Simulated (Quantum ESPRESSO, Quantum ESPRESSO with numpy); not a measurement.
# CsBr: deformation potentials from strained cells, part 2 of 2

Wanted: volume and shear deformation potentials of CsBr, with elastic constants from the same runs.

Quantum ESPRESSO 7.5; DFT LDA, scalar-relativistic, plane waves, PseudoDojo norm-conserving pseudopotentials.

So far. Step 6 (Ground state of the strained cell: uniform, -1 %): The run ends at a pressure of -1.31 GPa. Step 8 (Ground state of the strained cell: along z, +1 %): The run ends at a pressure of -1.81 GPa.

The database entry behind the starting cell differs from later determinations by our own check (0.1 to 0.3 % short, probably kX units), so it need not match the best structure at ambient conditions.

### 10. Ground state of the strained cell: along z, -1 %

The opposite sign, so that central differences cancel the even orders.

The cell differs from the one that the last finished run ended in (c 4.329 → 4.243 Å).

The input, scf.in:

```
&CONTROL
  calculation = 'scf'
  prefix      = 'x'
  outdir      = './tmp'
  pseudo_dir  = './pseudo'
  tprnfor     = .true.
  tstress     = .true.
/
&SYSTEM
  ibrav       = 0
  nat         = 2
  ntyp        = 2
  ecutwfc     = 48.0
  occupations = 'fixed'
  nbnd        = 10
/
&ELECTRONS
  conv_thr         = 1.0d-10
  mixing_beta      = 0.7
  electron_maxstep = 100
/
ATOMIC_SPECIES
 Cs    132.9055  Cs.upf
 Br     79.9040  Br.upf
CELL_PARAMETERS angstrom
     4.286000000    0.000000000    0.000000000
     0.000000000    4.286000000    0.000000000
     0.000000000    0.000000000    4.243140000
ATOMIC_POSITIONS crystal
 Cs     0.000000000   0.000000000   0.000000000
 Br     0.500000000   0.500000000   0.500000000
K_POINTS automatic
 4 4 4 0 0 0
```

The run is started by

```sh
OMP_NUM_THREADS=1 mpirun -n 4 pw.x -nk 4 -in scf.in > scf.out
```

The program printed:

```text
[banner, memory and clock lines left out]
Program PWSCF v.7.5

     Message from routine setup:
     using ibrav=0 with symmetry is DISCOURAGED, use correct ibrav instead

     G-vector sticks info

     bravais-lattice index     =            0
     lattice parameter (alat)  =       8.0994  a.u.
     unit-cell volume          =     526.0031 (a.u.)^3
     number of atoms/cell      =            2
     number of atomic types    =            2
     number of electrons       =        16.00
[...]
atom    2 type  2   force =     0.00000000    0.00000000    0.00000000

     Total force =     0.000000     Total SCF correction =     0.000000

     Computing stress (Cartesian axis) and pressure

          total   stress  (Ry/bohr**3)                   (kbar)     P=      -15.76
  -0.00011228   0.00000000   0.00000000          -16.52        0.00        0.00
   0.00000000  -0.00011228   0.00000000            0.00      -16.52        0.00
   0.00000000   0.00000000  -0.00009691            0.00        0.00      -14.26

     XML data file, charge density, pseudopotentials, collected wavefunctions
[key lines of the parts left out:]
!    total energy              =     -78.70856650 Ry
convergence has been achieved in   7 iterations
```

Elapsed: 7.2 s, on 4 MPI ranks of Intel Xeon Platinum 8259CL at 2.50GHz (Skylake/Cascade Lake), shared host; peak memory 0.24 GiB; 27 s of CPU time.

The run ends at a pressure of -1.58 GPa.

### 11. Strained cell: along z, -1 %

The input, bands.in:

```
&CONTROL
  verbosity = 'high'
  calculation = 'bands'
  prefix      = 'x'
  outdir      = './tmp'
  pseudo_dir  = './pseudo'
/
&SYSTEM
  nbnd = 16
  ibrav       = 0
  nat         = 2
  ntyp        = 2
  ecutwfc     = 48.0
  occupations = 'fixed'
/
&ELECTRONS
  diago_full_acc = .true.
  diago_thr_init = 1.0d-9
  conv_thr         = 1.0d-10
  mixing_beta      = 0.7
  electron_maxstep = 100
/
ATOMIC_SPECIES
 Cs    132.9055  Cs.upf
 Br     79.9040  Br.upf
CELL_PARAMETERS angstrom
     4.286000000    0.000000000    0.000000000
     0.000000000    4.286000000    0.000000000
     0.000000000    0.000000000    4.243140000
ATOMIC_POSITIONS crystal
 Cs     0.000000000   0.000000000   0.000000000
 Br     0.500000000   0.500000000   0.500000000
K_POINTS crystal
 2
   0.000000000  0.000000000  0.000000000 1
   0.000000000  0.000000000  0.000000000 1
```

The run is started by

```sh
OMP_NUM_THREADS=1 mpirun -n 4 pw.x -nk 4 -in bands.in > bands.out
```

The program printed:

```text
[banner, memory and clock lines left out]
Program PWSCF v.7.5

     Atomic positions and unit cell read from directory:
     ./tmp/x.save/

     Message from routine setup:
     using ibrav=0 with symmetry is DISCOURAGED, use correct ibrav instead

     Message from routine divide_et_impera:
     suboptimal parallelization: some nodes have no k-points

     G-vector sticks info

     bravais-lattice index     =            0
     lattice parameter (alat)  =       8.0994  a.u.
     unit-cell volume          =     526.0031 (a.u.)^3
     number of atoms/cell      =            2
[...]
Band Structure Calculation
     Davidson diagonalization with overlap

     Computing kpt #:     1  of     1 on this pool

     ethr =  1.00E-09,  avg # of iterations = 69.0

     End of band structure calculation

          k = 0.0000 0.0000 0.0000 (  2945 PWs)   bands (ev):

   -16.8556  -9.5275  -3.3762  -3.3762  -3.3523   2.9107   2.9107   2.9487
     7.0914   7.5940   7.6199  11.9769  12.0663  12.0663  14.9147  15.0465

          k = 0.0000 0.0000 0.0000 (  2945 PWs)   bands (ev):

   -16.8556  -9.5275  -3.3762  -3.3762  -3.3523   2.9107   2.9107   2.9487
     7.0914   7.5940   7.6199  11.9769  12.0663  12.0663  14.9147  15.0465

     XML data file, pseudopotentials, collected wavefunctions
```

Run time: 3.2 s. Hardware: 4 MPI ranks; peak memory 0.24 GiB.

From the highest filled level of the list; bands 1 to 8 are filled. Levels at the listed points:

```tsv
k1	k2	k3	band 6 (eV)	band 7 (eV)	band 8 (eV)	band 9 (eV)	band 10 (eV)	band 11 (eV)
0	0	0	-0.0379	-0.0379	0	4.143	4.645	4.671
0	0	0	-0.0379	-0.0379	0	4.143	4.645	4.671
```

### 12. Ground state of the strained cell: shear along [111], +1 %

A shear along [111] gives the trigonal potential and C44.

The cell differs from the one that the last finished run ended in (c 4.243 → 4.286 Å, α 90.0 → 88.8°, β 90.0 → 88.8°, γ 90.0 → 88.8°).

Edit scf.in of step 10 so:

```diff
@@ -25,5 +25,5 @@
 CELL_PARAMETERS angstrom
-     4.286000000    0.000000000    0.000000000
-     0.000000000    4.286000000    0.000000000
-     0.000000000    0.000000000    4.243140000
+     4.286000000    0.042860000    0.042860000
+     0.042860000    4.286000000    0.042860000
+     0.042860000    0.042860000    4.286000000
 ATOMIC_POSITIONS crystal
```

The run is started by

```sh
OMP_NUM_THREADS=1 mpirun -n 4 pw.x -nk 4 -in scf.in > scf.out
```

The program printed:

```text
[banner, memory and clock lines left out]
Program PWSCF v.7.5

     Message from routine setup:
     using ibrav=0 with symmetry is DISCOURAGED, use correct ibrav instead

     G-vector sticks info

     bravais-lattice index     =            0
     lattice parameter (alat)  =       8.1002  a.u.
     unit-cell volume          =     531.1579 (a.u.)^3
     number of atoms/cell      =            2
     number of atomic types    =            2
     number of electrons       =        16.00
[...]
atom    2 type  2   force =    -0.00000000    0.00000000    0.00000000

     Total force =     0.000000     Total SCF correction =     0.000000

     Computing stress (Cartesian axis) and pressure

          total   stress  (Ry/bohr**3)                   (kbar)     P=      -16.67
  -0.00011332  -0.00000648  -0.00000648          -16.67       -0.95       -0.95
  -0.00000648  -0.00011332  -0.00000648           -0.95      -16.67       -0.95
  -0.00000648  -0.00000648  -0.00011332           -0.95       -0.95      -16.67

     XML data file, charge density, pseudopotentials, collected wavefunctions
[key lines of the parts left out:]
!    total energy              =     -78.70791455 Ry
convergence has been achieved in   9 iterations
```

Wall time 6.9 s (4 MPI ranks); peak memory 0.24 GiB; 27 s of CPU time.

The run ends at a pressure of -1.67 GPa.

### 13. Strained cell: shear along [111], +1 %

Edit bands.in of step 11 so:

```diff
@@ -26,5 +26,5 @@
 CELL_PARAMETERS angstrom
-     4.286000000    0.000000000    0.000000000
-     0.000000000    4.286000000    0.000000000
-     0.000000000    0.000000000    4.243140000
+     4.286000000    0.042860000    0.042860000
+     0.042860000    4.286000000    0.042860000
+     0.042860000    0.042860000    4.286000000
 ATOMIC_POSITIONS crystal
```

The run is started by

```sh
OMP_NUM_THREADS=1 mpirun -n 4 pw.x -nk 4 -in bands.in > bands.out
```

The program printed:

```text
[banner, memory and clock lines left out]
Program PWSCF v.7.5

     Atomic positions and unit cell read from directory:
     ./tmp/x.save/

     Message from routine setup:
     using ibrav=0 with symmetry is DISCOURAGED, use correct ibrav instead

     Message from routine divide_et_impera:
     suboptimal parallelization: some nodes have no k-points

     G-vector sticks info

     bravais-lattice index     =            0
     lattice parameter (alat)  =       8.1002  a.u.
     unit-cell volume          =     531.1579 (a.u.)^3
     number of atoms/cell      =            2
[...]
Band Structure Calculation
     Davidson diagonalization with overlap

     Computing kpt #:     1  of     1 on this pool

     ethr =  1.00E-09,  avg # of iterations = 62.0

     End of band structure calculation

          k = 0.0000 0.0000 0.0000 (  2981 PWs)   bands (ev):

   -16.9486  -9.5993  -3.4758  -3.4758  -3.4482   2.8307   2.8405   2.8405
     6.9697   7.5365   7.5365  11.8455  11.8455  12.0494  14.8843  14.8843

          k = 0.0000 0.0000 0.0000 (  2981 PWs)   bands (ev):

   -16.9486  -9.5993  -3.4758  -3.4758  -3.4482   2.8307   2.8405   2.8405
     6.9697   7.5365   7.5365  11.8455  11.8455  12.0494  14.8843  14.8843

     XML data file, pseudopotentials, collected wavefunctions
```

Elapsed: 3 s, on 4 MPI ranks; peak memory 0.24 GiB.

From the highest filled level of the list; bands 1 to 8 are filled. Levels at the listed points:

```tsv
k1	k2	k3	band 6 (eV)	band 7 (eV)	band 8 (eV)	band 9 (eV)	band 10 (eV)	band 11 (eV)
0	0	0	-0.0098	0	0	4.129	4.696	4.696
0	0	0	-0.0098	0	0	4.129	4.696	4.696
```

### 14. Ground state of the strained cell: shear along [111], -1 %

The same strain reversed: the difference of the two runs gives the linear term.

The cell differs from the one that the last finished run ended in (α 88.8 → 91.1°, β 88.8 → 91.1°, γ 88.8 → 91.1°).

Edit scf.in of step 12 so:

```diff
@@ -25,5 +25,5 @@
 CELL_PARAMETERS angstrom
-     4.286000000    0.042860000    0.042860000
-     0.042860000    4.286000000    0.042860000
-     0.042860000    0.042860000    4.286000000
+     4.286000000   -0.042860000   -0.042860000
+    -0.042860000    4.286000000   -0.042860000
+    -0.042860000   -0.042860000    4.286000000
 ATOMIC_POSITIONS crystal
```

The run is started by

```sh
OMP_NUM_THREADS=1 mpirun -n 4 pw.x -nk 4 -in scf.in > scf.out
```

The program printed:

```text
[banner, memory and clock lines left out]
Program PWSCF v.7.5

     Message from routine setup:
     using ibrav=0 with symmetry is DISCOURAGED, use correct ibrav instead

     G-vector sticks info

     bravais-lattice index     =            0
     lattice parameter (alat)  =       8.1002  a.u.
     unit-cell volume          =     531.1558 (a.u.)^3
     number of atoms/cell      =            2
     number of atomic types    =            2
     number of electrons       =        16.00
[...]
atom    2 type  2   force =    -0.00000000   -0.00000000   -0.00000000

     Total force =     0.000000     Total SCF correction =     0.000000

     Computing stress (Cartesian axis) and pressure

          total   stress  (Ry/bohr**3)                   (kbar)     P=      -16.64
  -0.00011311   0.00000933   0.00000933          -16.64        1.37        1.37
   0.00000933  -0.00011311   0.00000933            1.37      -16.64        1.37
   0.00000933   0.00000933  -0.00011311            1.37        1.37      -16.64

     XML data file, charge density, pseudopotentials, collected wavefunctions
[key lines of the parts left out:]
!    total energy              =     -78.70788325 Ry
convergence has been achieved in   7 iterations
```

Elapsed: 5.9 s, on 4 MPI ranks; peak memory 0.24 GiB; 23 s of CPU time.

The run ends at a pressure of -1.66 GPa.

### 15. Strained cell: shear along [111], -1 %

Edit bands.in of step 13 so:

```diff
@@ -26,5 +26,5 @@
 CELL_PARAMETERS angstrom
-     4.286000000    0.042860000    0.042860000
-     0.042860000    4.286000000    0.042860000
-     0.042860000    0.042860000    4.286000000
+     4.286000000   -0.042860000   -0.042860000
+    -0.042860000    4.286000000   -0.042860000
+    -0.042860000   -0.042860000    4.286000000
 ATOMIC_POSITIONS crystal
```

The run is started by

```sh
OMP_NUM_THREADS=1 mpirun -n 4 pw.x -nk 4 -in bands.in > bands.out
```

The program printed:

```text
[banner, memory and clock lines left out]
Program PWSCF v.7.5

     Atomic positions and unit cell read from directory:
     ./tmp/x.save/

     Message from routine setup:
     using ibrav=0 with symmetry is DISCOURAGED, use correct ibrav instead

     Message from routine divide_et_impera:
     suboptimal parallelization: some nodes have no k-points

     G-vector sticks info

     bravais-lattice index     =            0
     lattice parameter (alat)  =       8.1002  a.u.
     unit-cell volume          =     531.1558 (a.u.)^3
     number of atoms/cell      =            2
[...]
Band Structure Calculation
     Davidson diagonalization with overlap

     Computing kpt #:     1  of     1 on this pool

     ethr =  1.00E-09,  avg # of iterations = 66.0

     End of band structure calculation

          k = 0.0000 0.0000 0.0000 (  2963 PWs)   bands (ev):

   -16.9485  -9.5994  -3.4878  -3.4560  -3.4560   2.8309   2.8309   2.8504
     6.9693   7.5366   7.5366  11.8062  11.9663  11.9663  14.8862  14.8862

          k = 0.0000 0.0000 0.0000 (  2963 PWs)   bands (ev):

   -16.9485  -9.5994  -3.4878  -3.4560  -3.4560   2.8309   2.8309   2.8504
     6.9693   7.5366   7.5366  11.8062  11.9663  11.9663  14.8862  14.8862

     XML data file, pseudopotentials, collected wavefunctions
```

Wall time 3 s (4 MPI ranks); peak memory 0.24 GiB.

From the highest filled level of the list; bands 1 to 8 are filled. Levels at the listed points:

```tsv
k1	k2	k3	band 6 (eV)	band 7 (eV)	band 8 (eV)	band 9 (eV)	band 10 (eV)	band 11 (eV)
0	0	0	-0.0195	-0.0195	0	4.119	4.686	4.686
0	0	0	-0.0195	-0.0195	0	4.119	4.686	4.686
```

### 16. Deformation potentials

Levels of different cells share no zero. Differences between bands need none; single edges are taken against the potential at the nuclei and a deep semicore band.

This step: DFT LDA, scalar-relativistic, plane waves, PseudoDojo norm-conserving pseudopotentials (Quantum ESPRESSO with numpy post-processing).

Numbers from this step:

```yaml
bulk_modulus: 11.7 GPa
conduction_volume_potential: -2.269 eV, from the deepest semicore band
valence_volume_potential: 1.405 eV, from the deepest semicore band
c11: 26.5 GPa
c12: 4.2 GPa
c44: 5.8 GPa
shear_deformation_potential_b: -1.238 eV (Bir-Pikus, valence band at Γ)
shear_deformation_potential_d: -0.282 eV (Bir-Pikus, valence band at Γ)
effective_acoustic_potentials: 2.27, 2.52 eV, electrons and holes, as the scattering model takes them: the volume part, with a shear part where a uniaxial potential or b and d were obtained; below cubic symmetry the r.m.s. over the strain directions that were run, each counted once
volume_deformation_potential_of_the_gap: -3.673 eV, dE_gap/dlnV
pressure_coefficient_of_the_gap: 314.4 meV/GPa
```

Central differences at +-0.01; hydro per unit volume strain; trig: xy = yz = xz; mean over a degenerate set; potential at the nuclei: smooth potential under a Gaussian of 0.2 Å, mean over atoms; neither reference gives absolute potentials. Deformation, by row:

```tsv
strain	band	point	kx (Å⁻¹)	ky (Å⁻¹)	kz (Å⁻¹)	dE/d(strain), from the electrostatic potential at the nuclei (eV)	the same from the deepest semicore band (eV)	lowest branch less the mean (eV)	highest branch less the mean (eV)
hydro	conduction	Γ	0	0	0	-3.173	-2.269	-	-
hydro	valence	Γ	0	0	0	0.5	1.405	0	0
zz	conduction	Γ	0	0	0	-3.169	-2.259	-	-
zz	valence	Γ	0	0	0	0.501	1.411	-2.476	1.238
trig	conduction	Γ	0	0	0	0.024	0.026	-	-
trig	valence	Γ	0	0	0	-0.003	-0.001	-0.977	0.489
```

One per cent more volume, by uniform scaling, moves the gap of 4.13 eV by -37 meV.

### 17. Summary of results

```json
{
 "bulk modulus": "11.7 GPa",
 "conduction volume potential": "-2.269 eV, from the deepest semicore band",
 "valence volume potential": "1.405 eV, from the deepest semicore band",
 "C11": "26.5 GPa",
 "C12": "4.2 GPa",
 "C44": "5.8 GPa",
 "shear deformation potential b": "-1.238 eV (Bir-Pikus, valence band at Γ)",
 "shear deformation potential d": "-0.282 eV (Bir-Pikus, valence band at Γ)",
 "effective acoustic potentials": "2.27, 2.52 eV, electrons and holes, as the scattering model takes them: the volume part, with a shear part where a uniaxial potential or b and d were obtained; below cubic symmetry the r.m.s. over the strain directions that were run, each counted once",
 "volume deformation potential of the gap": "-3.673 eV, dE_gap/dlnV",
 "pressure coefficient of the gap": "314.4 meV/GPa"
}
```

In words: The gap changes by -3.67 eV per unit of uniform volume strain, and by 314 meV per GPa of hydrostatic pressure. Uniform shrinking of the cell opens the gap. Differences between bands need no reference. Shifts of a single edge depend on the reference, and neither one used here is absolute. Spin–orbit coupling is left out, which can shift and split bands of the heavier elements.

[Launcher and loader lines and one remark on files are left out of these logs.]

[Logs are printed without paths, hosts, clocks, repeated set-up lines and the standing remarks that a program may print on its own settings, such as how far it seeks lower states.]

[Hosts, paths, dates, database ids (printed as entryN), source tags and the programs' standing remarks are cut or masked in the printed files.]
